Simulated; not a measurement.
# The (100) face of bcc V (10-atom slab): surface electronic structure, part 2 of 3

Wanted: the bands by layer, the work function or ionisation potential, and valence spectra of the (100) face of bcc V (10-atom slab).

DFT, PBEsol, plane-wave PAW, default files, scalar-relativistic.

So far, work function, upper face (eV): step 2 (relaxation) 3.77.

**3. Bands by layer**

The main run: bands along the zone's path, each state's share in the top and middle regions, the DOS and the planar potential.

File input.yaml:

```yaml
crystal:
  lattice:
    - [3.0287, 0.0, 0.0]
    - [0.0, 3.0287, 0.0]
    - [0.0, 0.0, 27.62915]
  atoms:
    - { symbol: V, position: [1.0, 1.0, 0.7325229291], spin: 2.0 }
    - { symbol: V, position: [0.5, 0.5, 0.6878749753], spin: 2.0 }
    - { symbol: V, position: [1.0, 1.0, 0.634601484], spin: 2.0 }
    - { symbol: V, position: [0.5, 0.5, 0.582214799], spin: 2.0 }
    - { symbol: V, position: [1.0, 1.0, 0.527404933], spin: 2.0 }
    - { symbol: V, position: [0.5, 0.5, 0.472595067], spin: 2.0 }
    - { symbol: V, position: [1.0, 1.0, 0.417785201], spin: 2.0 }
    - { symbol: V, position: [0.5, 0.5, 0.365398516], spin: 2.0 }
    - { symbol: V, position: [1.0, 1.0, 0.3121250247], spin: 2.0 }
    - { symbol: V, position: [0.5, 0.5, 0.2674770709], spin: 2.0 }
magnetization:
  spin_polarized: true
kpoints:
  mp_grid: { grid: [12, 12, 1] }
scf:
  occupations: { method: fermi_dirac, width: 0.05 }
  n_extra_bands: 10
hamiltonian:
  xc: pbesol
  pseudopotentials: { kind: paw }
output:
  forces: true
  write_potential: true
  volumetric_format: []
  efg: { contact_densities: true }
  dos:
    projected: true
    de: 0.05
    e_range: [-30, 12]
    method: { smearing: { sigma: 0.15, scheme: gaussian } }
  eigenstates:
    kpoints:
      - [0.5, 0.5, 0.0]
      - [0.475, 0.475, 0.0]
      - [0.45, 0.45, 0.0]
      - [0.425, 0.425, 0.0]
      - [0.4, 0.4, 0.0]
      - [0.375, 0.375, 0.0]
      # [... 40 more points ...]
      - [0.5, 0.42857143, 0.0]
      - [0.5, 0.46428571, 0.0]
    e_range: [-8.0, 4.0]
    unfold:
      supercell_matrix: [[1, 0, 0], [0, 1, 0], [0, 0, 1]]
      layers:
        axis: 3
        edges: [0.122702, 0.338761, 0.428715, 0.571285, 0.661238, 0.877297]
```

The run is started by

```console
> dft run input.yaml --threads 4 --pin off --max-ram 12288MiB --backend cpu --events-out ev --progress --plain --runs-dir out
```

Numbers of over 12 decimals in the logs are rounded to 6 here.

What it wrote:

```text
[...]
Crystal: 10 atoms, lattice volume = 253.443 Å³
Basis set: ecut = 420 eV, 4909 PW (Γ), exchange–correlation on 48×48×384 points (8 copies of the dense FFT grid, shifted against one another)
Bands: 75, of which v1, the nominal top of the filled ones, is band 65 counted from 1 (64 counted from 0)
Symmetry: 16 space group operations
[...]
k-points: 28 of 144
[...]
Starting moments: Σ|m| = 20 μB on 10 of 10 sites
[...]
SCF iter   1: F=—  HF=-28858.495896 eV  |F-HF|=—  |Δ(HF+E_count)|=         —  Δρ=1.24e-1 (↑1.24e-1 ↓7.62e-2)  dr2=9.61e1  dr2_m=2.10e1  M=2.044 μB ∫|m|=2.440 μB  β_m=0.30  ethr=3.10e-3  ⟨swp⟩=6.7  Hψ=21544  notcnv=0
[...]
SCF iter  21: F=-28849.700527 eV  HF=-28849.700527 eV  |F-HF|=2.73e-10  |Δ(HF+E_count)|=  6.18e-10  Δρ=2.22e-7 (↑1.94e-7 ↓2.22e-7)  dr2=4.24e-10  dr2_m=3.03e-11  M=0.000 μB ∫|m|=0.000 μB  ethr=1.00e-12  ⟨swp⟩=7.2  Hψ=21085  notcnv=0
SCF 1 converged in 21 iterations: F = -28849.700527 eV  dr2 = 4.24e-10
[...]
WARN: the starting moments were not kept: the SCF closed with an absolute magnetisation of 5.3e-5 μB, where they sum to 20 μB in size (10 sites). That is at most 0.1 of that sum. Measured as dr2_m measures the in/out step, that magnetisation stands 2.6e-10 eV from none, at or under the dr2_threshold of 1.0e-7 eV: it is no larger than a step whose dr2_m would equal this threshold. The system may hold no moment; this S [...]
[...]
NSCF: frozen V_eff on 48 k-points
SCF converged after 21 iterations
Magnetization: 0.0000 μB (65.0000 up, 65.0000 down)
Absolute magnetization: 0.0001 μB (∫|ρ↑−ρ↓|, with the PAW one-centre terms)
[...]
Per-site moments (μB) at R_I (Å): [(2.3376747952010634e-6, 1.019488), (9.268515170519255e-7, 1.019488), (-7.82112505927412e-7, 1.066253), (1.1209705529420616e-5, 1.066253), (4.212313199892066e-6, 1.081959), (4.212313199988679e-6, 1.081959), (1.1209705529292878e-5, 1.066253), (-7.821125060347018e-7, 1.066253), (9.268515169303833e-7, 1.019488), (2.3376747951402198e-6, 1.019488)]
Free energy (F): -28849.700527 eV
[...]
Internal energy: -28849.569244 eV  (E = F + TS)
E sigma→0 (E₀):  -28849.634886 eV
Entropy (-TS):   -0.131283 eV (-13.128 meV/atom)
Fermi energy:    7.098330 eV
[...]
--- Forces (eV/Å), atoms counted from 1 ---
  atom   1  V      0.00000000     0.00000000    -0.00963700
  atom   2  V      0.00000000     0.00000000     0.00366411
  atom   3  V      0.00000000     0.00000000    -0.01440486
  atom   4  V      0.00000000     0.00000000    -0.62690759
  atom   5  V      0.00000000     0.00000000     0.05361332
  atom   6  V      0.00000000     0.00000000    -0.05361332
  atom   7  V      0.00000000     0.00000000     0.62690759
  atom   8  V      0.00000000     0.00000000     0.01440486
  atom   9  V      0.00000000     0.00000000    -0.00366411
  atom  10  V      0.00000000     0.00000000     0.00963700
  max |Σ_I F_I| component: 3.47e-17 eV/Å
--- PAW observables at the nuclei: V_zz in 10²¹ V/m², potentials from the cell's mean, atoms counted from 1 ---
  atom   1  V  V_zz =    +5.573044   η = 0.0000   by run symmetry: allowed
            electrostatic potential = -2687.397461 V   contact ρ = 65848.562053 e/Å³   contact ρ_s (e/Å³): all electrons -0.000001, valence +0.000003
  atom   2  V  V_zz =    +2.381636   η = 0.0000   by run symmetry: allowed
[...]
atom   3  V  V_zz =    -1.260306   η = 0.0000   by run symmetry: allowed
[...]
atom   4  V  V_zz =    +0.558630   η = 0.0000   by run symmetry: allowed
[...]
atom   5  V  V_zz =    -0.270504   η = 0.0000   by run symmetry: allowed
[...]
atom   6  V  V_zz =    -0.270504   η = 0.0000   by run symmetry: allowed
[...]
atom   7  V  V_zz =    +0.558630   η = 0.0000   by run symmetry: allowed
[...]
atom   8  V  V_zz =    -1.260306   η = 0.0000   by run symmetry: allowed
[...]
atom   9  V  V_zz =    +2.381636   η = 0.0000   by run symmetry: allowed
[...]
atom  10  V  V_zz =    +5.573044   η = 0.0000   by run symmetry: allowed
[...]
--- Band table (eV; the first three rows and the last of 56) ---
  k-point 0 ↑: bands = [... 61 lower, 7.4458, 7.4744, 7.4744, 7.5158, 7.5158, 7.5891, 7.5891, 7.6491, ... 6 higher]
  k-point 1 ↑: bands = [... 61 lower, 7.3161, 7.3535, 7.3780, 7.4656, 7.5086, 7.5525, 7.6435, 7.7293, ... 6 higher]
  k-point 2 ↑: bands = [... 61 lower, 6.9580, 7.2154, 7.2328, 7.2347, 7.4834, 7.5391, 7.5559, 7.7712, ... 6 higher]
  k-point 27 ↓: bands = [... 61 lower, 6.2497, 6.4753, 6.4753, 7.0806, 7.0806, 7.9111, 7.9111, 8.5688, ... 6 higher]
```

It took 92 s on 4 threads of Arm Neoverse V1, shared host; peak memory 1.4 GiB.

Numbers from this step:

| Item | Value |
| --- | --- |
| free energy | -28849.7005 eV |
| energy at zero smearing | -28849.6349 eV |
| smearing term TS | 0.1313 eV |
| Fermi energy | 7.098 eV |
| zero of energy | Fermi level |
| share of occupied states in no projected shell | 0.0271 of the occupied states in the window |
| DOS at the Fermi level | 15.59 states/eV/cell |
| work function, upper face | 3.765 eV |
| work function, lower face | 3.765 eV |

A(k,E), total, spin up over k along the path and E. Zero: Fermi level.

Values in eV⁻¹, 12 rows by 16 columns, each cell a mean:
```
 2.6  2.7  4.7  5.2  7.3 11.5 16.2 13.0  7.3  6.4  6.4  6.2  7.8  5.5  3.2  2.6
 4.2  5.3  5.6  8.1  9.5  8.2  5.8  7.6  9.7  8.8  7.8  7.0  6.4  8.4  6.9  4.3
15.8 15.4 14.8  9.9  5.6  2.5  1.7  1.9  4.1  7.5  9.0 10.0  9.4  9.0 12.4 15.7
 7.2  8.4  9.8  9.2  5.1  2.5  1.9  2.1  2.7  3.2  2.9  2.4  4.8  8.0  9.3  7.3
 3.9  4.1  4.4  5.0  7.4  6.9  6.2  6.5  7.1  6.0  4.9  3.8  5.9  7.8  4.6  3.9
 3.5  2.9  2.2  1.8  2.1  4.2  5.2  4.8  3.4  3.4  5.7  8.8  6.4  2.5  2.8  3.4
 0.3  0.3  1.2  1.8  1.4  1.3  0.9  1.1  1.5  2.2  2.5  0.8  0.4  0.3  0.3  0.3
 0.1  0.1  0.2  1.5  1.5  1.0  1.2  1.1  1.4  2.0  0.4  0.2  0.2  0.1  0.1  0.1
 0.1  0.1  0.1  0.3  1.8  1.4  1.4  1.4  1.7  0.8  0.1  0.1  0.1  0.1  0.1  0.1
 0.0  0.0  0.1  0.1  0.5  1.9  1.6  1.9  1.1  0.1  0.1  0.1  0.1  0.1  0.0  0.0
 0.0  0.0  0.0  0.0  0.1  0.3  1.1  0.7  0.1  0.1  0.0  0.0  0.0  0.0  0.0  0.0
 0.0  0.0  0.0  0.0  0.0  0.1  0.1  0.1  0.1  0.0  0.0  0.0  0.0  0.0  0.0  0.0
```
Columns: k along the path (Å⁻¹) from 0 to 3.54; rows upwards: E (eV) from -7.7 to 0.772.

A(k,E), total, spin dn over k along the path and E. Zero: Fermi level.

Ten even steps from '_' (0.0 eV⁻¹) to '@' (18.0 eV⁻¹), each cell a mean:
```
..::..::----::----==++##%%##++==--::--------==++==::::..::..
....::__....::--==**##@@@@%%**++======------------::..::....
::::::::..::--++++++====--==++++====--==--------======::::::
----==++****##++----::______::==++++====++++==----++**++----
%%%%@@%%%%##==----..............::========++++++====**##%%%%
@@@@%%####**++--......________......::======++********##@@@@
::::--====**++==::......__..........::..______..::======--::
::::::::----==++==----::::::::::::::....____..::::----::::::
....::::::....::======------======--------::::--++==::::....
::::::............::------------::::::::--++++**==::::::::::
..........__________..::::::....__....--====--..__________..
__________..____________________......::..__________________
____________..______..______..____....______________________
____________..__________________......______________________
______________..__________________..________________________
________________..____......____..__________________________
__________________..__________..____________________________
____________________..........______________________________
______________________......________________________________
____________________________________________________________
____________________________________________________________
____________________________________________________________
```
Columns: k along the path (Å⁻¹) from 0 to 3.54; rows upwards: E (eV) from -7.7 to 0.772.

A(k,E), top over k along the path and E. Zero: Fermi level.

Ten even steps from '0' (0.0 eV⁻¹) to '9' (8.0 eV⁻¹), each cell a mean:
```
110465556678997432222235643111
001012346789986433222333331100
111111233345567533332222223111
334444432430002566654432223543
987764344100000135545543234689
777885421000000012245567766677
223458632110001111110011455322
222233563322222211111134323222
111111124433333333444421332111
211101111333333333321124311112
000010000112221111123431000000
000000001000000011110000000000
000000000010001101100000000000
000000001000000010000000000000
000000000100000100000000000000
000000000001110000000000000000
000000000000000000000000000000
000000000001110000000000000000
000000000000000000000000000000
000000000000000000000000000000
000000000000000000000000000000
000000000000000000000000000000
```
Columns: k along the path (Å⁻¹) from 0 to 3.54; rows upwards: E (eV) from -7.7 to 0.772.

A(k,E), middle over k along the path and E. Zero: Fermi level.

Ten even steps from '_' (0.0 eV⁻¹) to '@' (10.3 eV⁻¹), each cell a mean:
```
::::..__________..::--++##**--::::::::------==--..____..--::
....--..____....::++**********++--==++--::::::--::....--....
..::..--::::--++**++--::..::--==++**==--------==++++==::::..
::::--++****##++--::..______..::------==****++==++##**==::::
##%%@@@@@@%%++--....________......::::::::--==++++==++%%%%##
@@##**++++**++::....____________......::::..::::--==++**##@@
::::------::--==::....______..........__________..::----::::
::::::::::--::::====--::::::::------::__________..==--::::::
____....::......::----==========--::::::::....==**--....____
::::::..__....__......::::::..........::==####++::::::::::::
..........__..______..........______..----::..__________....
__________..______________________......____________________
__________________________________....______________________
____________..__..______________..__..______________________
______________..__..__________..__..________________________
________________..____......________________________________
____________________________________________________________
__________________....______....____________________________
______________________......________________________________
____________________________________________________________
____________________________________________________________
____________________________________________________________
```
Columns: k along the path (Å⁻¹) from 0 to 3.54; rows upwards: E (eV) from -7.7 to 0.772.

Peaks of A(k,E) at the labelled points: for each region the eleven nearest the zero at most, each over 6 % of that point's highest, and the highest may be left out; weight and spread sum the levels within three half widths or 0.3 eV, so near peaks share levels. Peaks of the spectral function, the first 40 of 80 rows:

| point | weight on | E (eV) | A (1/eV) | weight near the peak | rms spread of levels (eV) |
| --- | --- | --- | --- | --- | --- |
| M | total | -3.04 | 14.29 | 4 | 0 |
| M | total | -2.72 | 14.64 | 4 | 0 |
| M | total | -2.08 | 14.62 | 4 | 0 |
| M | total | -1.16 | 49.96 | 24 | 0.127 |
| M | total | -0.9 | 30.9 | 24 | 0.2 |
| M | total | -0.64 | 18.84 | 12 | 0.129 |
| M | total | -0.02 | 14.26 | 4 | 0 |
| M | total | 0.82 | 13.64 | 4 | 0 |
| M | top | -3.04 | 1.576 | 0.389 | 0 |
| M | top | -2.72 | 2.973 | 0.845 | 0 |
| M | top | -2.08 | 3.499 | 0.988 | 0 |
| M | top | -1.46 | 4.81 | 2.569 | 0.121 |
| M | top | -1.16 | 7.772 | 3.987 | 0.144 |
| M | top | -0.88 | 9.197 | 4.875 | 0.168 |
| M | top | -0.64 | 4.591 | 3.724 | 0.117 |
| M | top | -0.02 | 2.263 | 0.601 | 0 |
| M | top | 0.82 | 1.717 | 0.45 | 0 |
| M | middle | -3.04 | 4.868 | 1.466 | 0 |
| M | middle | -2.72 | 1.601 | 0.304 | 0 |
| M | middle | -2.08 | 4.899 | 1.408 | 0 |
| M | middle | -1.16 | 15.82 | 6.733 | 0.112 |
| M | middle | -0.64 | 4.363 | 2.351 | 0.138 |
| M | middle | -0.02 | 3.705 | 1.043 | 0 |
| M | middle | 0.82 | 5.803 | 1.786 | 0 |
| Γ | total | -4.3 | 6.771 | 2 | 0 |
| Γ | total | -3.36 | 8.897 | 6 | 0.131 |
| Γ | total | -3.1 | 14.62 | 8 | 0.176 |
| Γ | total | -2.88 | 11.92 | 10 | 0.208 |
| Γ | total | -2.6 | 15.35 | 10 | 0.188 |
| Γ | total | -2.32 | 13.47 | 8 | 0.144 |
| Γ | total | -1.9 | 8.218 | 2 | 0 |
| Γ | total | -1.08 | 7.303 | 2 | 0 |
| Γ | total | 0.08 | 31.1 | 18 | 0.164 |
| Γ | total | 0.4 | 50.58 | 26 | 0.145 |
| Γ | total | 0.82 | 27.63 | 14 | 0.148 |
| Γ | top | -5.24 | 1.759 | 0.533 | 0 |
| Γ | top | -4.3 | 1.655 | 0.492 | 0 |
| Γ | top | -3.36 | 1.94 | 1.579 | 0.124 |
| Γ | top | -3.1 | 3.894 | 1.78 | 0.148 |
| Γ | top | -2.62 | 3.04 | 1.819 | 0.176 |

The DOS has structure finer than the step of the table below, so its rows give means over 0.5 eV, whole bins alone (the curve runs from -8.28 to 0.525 eV). Peaks (eV: height): total -2.27: 14.9, -0.47: 20.3; V 3d -2.27: 12.2, -1.18: 18.3; V 4s -4.88: 1.23, -4.17: 1.73, -2.88: 2.76, -0.38: 1.33; V 4p* -0.07: 1.00.

* holds the states left over by the projection beside any projected weight of its own. DOS against E, zero at the Fermi level; means over each step; values in states/eV/cell:

| E (eV) | total | V 3d | V 4s | V 4p* |
| --- | --- | --- | --- | --- |
| -7.0 | 2.6e-4 | 0 | 2.6e-4 | 1.8e-6 |
| -6.5 | 0.137 | 1.8e-4 | 0.135 | 0.00137 |
| -6.0 | 0.550 | 0.00349 | 0.536 | 0.00976 |
| -5.5 | 0.738 | 0.0144 | 0.705 | 0.0192 |
| -5.0 | 1.14 | 0.0501 | 1.05 | 0.0360 |
| -4.5 | 1.39 | 0.126 | 1.21 | 0.0499 |
| -4.0 | 1.95 | 0.319 | 1.56 | 0.0701 |
| -3.5 | 3.48 | 1.31 | 2.07 | 0.104 |
| -3.0 | 8.08 | 5.44 | 2.49 | 0.157 |
| -2.5 | 12.7 | 9.99 | 2.45 | 0.284 |
| -2.0 | 11.2 | 9.55 | 1.31 | 0.314 |
| -1.5 | 13.1 | 12.2 | 0.449 | 0.452 |
| -1.0 | 18.5 | 17.3 | 0.500 | 0.687 |
| -0.5 | 18.9 | 16.8 | 1.12 | 0.924 |
| 0.0 | 14.6 | 12.6 | 1.12 | 0.889 |

This run's widths, added to any smearing of the DOS itself: Gaussian 0.3 eV, Lorentzian 0.1 eV plus 0.03 an eV of depth. The intensity by binding energy, zero at the Fermi level; values in % of the maximum within 13 eV:

| binding energy (eV) | 21.2 eV | 40.8 eV | 250 eV | 1486.7 eV | 9251.7 eV |
| --- | --- | --- | --- | --- | --- |
| -1.0 | 1.32 | 1.27 | 1.32 | 1.45 | 1.11 |
| -0.5 | 3.13 | 2.97 | 3.12 | 3.38 | 2.37 |
| 0.0 | 42.2 | 38.8 | 41.8 | 45.9 | 31.0 |
| 0.5 | 95.8 | 91.5 | 95.4 | 99.5 | 56.6 |
| 1.0 | 99.0 | 96.7 | 98.7 | 96.0 | 35.6 |
| 1.5 | 75.4 | 79.2 | 76.2 | 72.3 | 31.9 |
| 2.0 | 56.9 | 55.0 | 57.2 | 64.9 | 60.8 |
| 2.5 | 56.5 | 55.1 | 57.3 | 73.5 | 99.1 |
| 3.0 | 31.9 | 29.9 | 32.6 | 51.6 | 97.4 |
| 3.5 | 10.5 | 9.75 | 11.2 | 28.5 | 80.2 |
| 4.0 | 3.73 | 3.47 | 4.39 | 18.0 | 61.0 |
| 4.5 | 1.91 | 1.76 | 2.43 | 13.3 | 48.3 |
| 5.0 | 1.12 | 1.03 | 1.56 | 10.6 | 40.0 |
| 5.5 | 0.691 | 0.630 | 0.996 | 7.41 | 28.4 |
| 6.0 | 0.463 | 0.419 | 0.668 | 5.12 | 19.8 |
| 6.5 | 0.300 | 0.279 | 0.373 | 2.00 | 7.34 |
| 7.0 | 0.218 | 0.209 | 0.238 | 0.662 | 1.97 |
| 7.5 | 0.176 | 0.170 | 0.186 | 0.411 | 1.07 |
| 8.0 | 0.146 | 0.141 | 0.153 | 0.303 | 0.727 |

Maxima picked by a test of local sharpness, so broad peaks and shoulders can be missing; peaks within 0.45 eV of a curve's cut are left out. Valence peaks, by row:

| photon energy (eV) | binding energy (eV) | height (% of the maximum within 13 eV) | main shell | its share (%) |
| --- | --- | --- | --- | --- |
| 21.2 | 2.25 | 61.77 | V 3d | 99.14 |
| 21.2 | 1.1 | 100 | V 3d | 99.77 |
| 40.8 | 2.3 | 59.29 | V 3d | 99.22 |
| 40.8 | 1.2 | 100 | V 3d | 99.86 |
| 250 | 2.25 | 62.27 | V 3d | 97.48 |
| 250 | 1.15 | 100 | V 3d | 99.41 |
| 1487 | 2.35 | 76.81 | V 3d | 70.95 |
| 1487 | 0.55 | 100 | V 3d | 87.66 |
| 9252 | 2.8 | 100 | V 4s | 94.57 |
| 9252 | 0.4 | 58.7 | V 4s | 77.74 |

(Continued in part 3 of 3.)

[Logs are printed without paths, hosts, clocks, repeated set-up lines and the standing remarks that a program may print on its own settings, such as how far it seeks lower states.]

[Hosts, paths, dates, database ids (printed as entryN), source tags and the programs' standing remarks are cut or masked in the printed files.]

[Maps of the electrostatic potential energy from the program leave out the sawtooth potential of an applied field or a dipole correction, so their vacuum need not be flat; work functions include it.]
